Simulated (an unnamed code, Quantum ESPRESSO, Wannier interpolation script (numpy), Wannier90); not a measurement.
# Do two codes agree on the Hall response of CoO?, part 2 of 2

Aim: run one cell of CoO through two programs and see how far the Hall conductivities agree.

unnamed code, and Quantum ESPRESSO with Wannier90; PBE, plane waves, spinors with spin–orbit coupling; Wannier interpolation.

So far. Step 4 (Interpolation on dense meshes): On the meshes from coarse to fine the spin Hall component z:xy at 200 K reads -422, -422 and -421 (hbar/e) S/cm. The last step changes it by under 1 %, so at the Fermi energy the sum has settled for this model. Step 5 (Self-consistent run, Quantum ESPRESSO): The run ends ferromagnetic, in the typed pattern.

## Step 9: Interpolation on dense meshes

The same sums are made on Wannier90's model.

A script takes Wannier90's subspace and gauge as they are, with no iterations of its own, and reads the exact spin matrices. Pairs of states closer than 0.02 eV are damped in the spin and orbital sums (the key broadening serves the optics alone). Meshes are rounded to multiples of the Wannier mesh, and the results are averaged over the point group, which imposes its zeros and equalities. Vectors are given as (σ_yz, σ_zx, σ_xy). The axis is that of the majority spin, which the programs print as a positive magnetization (up less down electrons); the magnetic moment of electrons points against their spin, so papers that count along it give the other sign.

File berry.in:

```
seed = w
model = wannier90
reduce_mesh = true
fermi_energy = 14.34788
temperature = 200
threads = 2
electrons = 15
moments = 0.000 -0.000 2.520  -0.000 -0.000 0.347
meshes = 30 30 30  60 60 60  90 90 90
outer_window = -6.16 35.76
frozen_window = -6.16 15.74
broadening = 0.2
plane = -0.5 -0.0 -0.5  1 0 0  0 0 1
plane_points = 61
node_window = 0.2
node_mesh = 14
```

Command:

```
python berry.py berry.in
```

Elapsed: 54 s, on 2 threads of Arm Neoverse V2, shared host; peak memory 0.3 GiB.

The model follows the run's bands within 1.39 eV of the Fermi energy to 8.9 meV r.m.s. and 65 meV at worst, inside the 50 and 400 meV that were set as limits.

On the meshes from coarse to fine the Hall conductivity along the spin axis at 200 K reads -825, -826 and -825 S/cm. The last step changes it by under 1 %, so at the Fermi energy the sum has settled for this model.

On the meshes from coarse to fine the spin Hall component z:xy at 200 K reads -416, -417 and -416 (hbar/e) S/cm. The last step changes it by under 1 %, so at the Fermi energy the sum has settled for this model.

## Step 10: Side by side

Potentials: norm-conserving in the unnamed code, norm-conserving in Quantum ESPRESSO (the same PseudoDojo files). Cutoffs 1040 and 1115.7 eV, self-consistent meshes 10×10×10 and 10×10×10, smearing 0.05 and 0.136 eV.

```
                                              quantity   unnamed  Quantum ESPRESSO
          Hall conductivity along the spin axis (S/cm)      -832              -825
     Nernst conductivity along the spin axis (A/(m K))      2.34              2.34
                spin Hall conductivity ((hbar/e) S/cm)      -421              -416
miss along the path near the Fermi energy, r.m.s. (eV)  0.007239            0.0089
```

The runs together. The anomalous Hall conductivity by shift of the Fermi energy, zero at the neutral filling:

```
shift of the Fermi energy (eV)  unnamed (S/cm)  Quantum ESPRESSO (S/cm)
                         -1.50          -16.4                    -18.8
                         -1.40          -12.6                     -7.7
                         -1.30          -30.8                    -16.5
                         -1.20          -18.5                     -0.9
                         -1.10           44.4                     50.9
                         -1.00           68.4                     68.8
                         -0.90              6                      1.6
                         -0.80          -40.8                    -35.1
                         -0.65           -3.4                    -13.9
                         -0.55            6.4                     -0.7
                         -0.45           41.1                     45.4
                         -0.35            166                      205
                         -0.25            133                      131
                         -0.15           -157                     -168
                         -0.05           -516                     -511
                          0.00           -832                     -825
                          0.05           -895                     -893
                          0.15           -368                     -384
                          0.25            4.3                      5.6
                          0.35           21.8                     23.6
                          0.45           26.4                     27.9
                          0.55           31.5                     30.9
                          0.65           35.7                     35.9
                          0.80           53.2                     52.8
                          0.90           62.3                       63
                          1.00           83.8                     82.2
                          1.10            148                      160
                          1.20             62                     64.6
                          1.30           47.9                     32.1
                          1.40            103                     64.9
                          1.50           64.4                     86.5
```

## Step 11: A check by hand

The volume an atom is 9.58 Å³, and its cube root, d = 2.12 Å, serves as a length scale. One conductance quantum over that length gives (e²/h)/d = 3.874×10⁻⁵ S / 2.12×10⁻⁸ cm = 1827 S/cm. The computed -825 S/cm is -0.45 of that. For a sample with a resistivity of 50 μΩ cm (σ = 2×10⁴ S/cm, a value assumed for the example) the Hall angle would be -825/20000 = -4.1 %.

## Step 12: What came out

* Hall conductivity along the spin axis, the unnamed code: -832 S/cm
* Hall conductivity along the spin axis, Quantum ESPRESSO: -825 S/cm
* spin Hall conductivity, the unnamed code: -421 (hbar/e) S/cm
* spin Hall conductivity, Quantum ESPRESSO: -416 (hbar/e) S/cm

What this shows: The Hall conductivities, -832 and -825, differ by 0.84 % of the larger. The spin Hall conductivities, -421 and -416, differ by 1.2 % of the larger. A shift of the Fermi energy by ±0.1 eV moves the largest component of the unnamed-code model between -895 and -355 S/cm, so doping, disorder or another functional can change it much. Leaving out the off-diagonal position elements (the tight-binding limit) moves the Hall vector by 0.47 %. The Nernst value follows the slope of the Hall curve: the Mott formula on that slope gives 1.9 A/(m K) against 2.3 from the full integral. Over the scan the two curves (xy) lie furthest apart at a shift of -0.40 eV (99.2 against 178), which is 8.8 % of the larger curve's peak. Both models are summed by one script on like meshes, so this tests the states and the Wannier functions, not the sum. The spin operators differ too: projected for the unnamed code, exact for Quantum ESPRESSO. postw90, at 0 K, on coarse meshes and at the typed Fermi energy, gives a Hall vector of (-2, -2, -820) S/cm on 24×24×24 and a spin Hall component z:xy of -290 on 24×24×24; sums at 0 K on such meshes scatter, so these are rough checks. The self-consistent runs give net moments of 2.97 and 2.98 μB a cell. In the results only the spin Hall component with the spin along the moments is given; where spin–orbit splittings are small, it also hangs on the damping of close pairs (0.02 eV here). Only the intrinsic part is computed; wherever there are carriers, scattering adds side-jump and skew parts of either sign. The typed magnetic state was kept; it was not shown to be the lowest, and a real sample may order otherwise. Without a Hubbard U, semilocal functionals describe the d shells of such compounds poorly.

[Logs and program files are shortened in this print: banners, set-up blocks, solver, clock and traceback lines can be left out without a mark of their own.]

[Logs are printed without paths, hosts, clocks, repeated set-up lines and the standing remarks that a program may print on its own settings, such as how far it seeks lower states.]

[Hosts, paths, dates, database ids (printed as entryN), source tags and the programs' standing remarks are cut or masked in the printed files.]

[Where a cell is said to come from a database of computed structures, the database is the Materials Project.]

[Lattice constants of own cells that a recipe calls measured were typed without a cited source.]

[This study's Quantum ESPRESSO runs used version 7.5.]
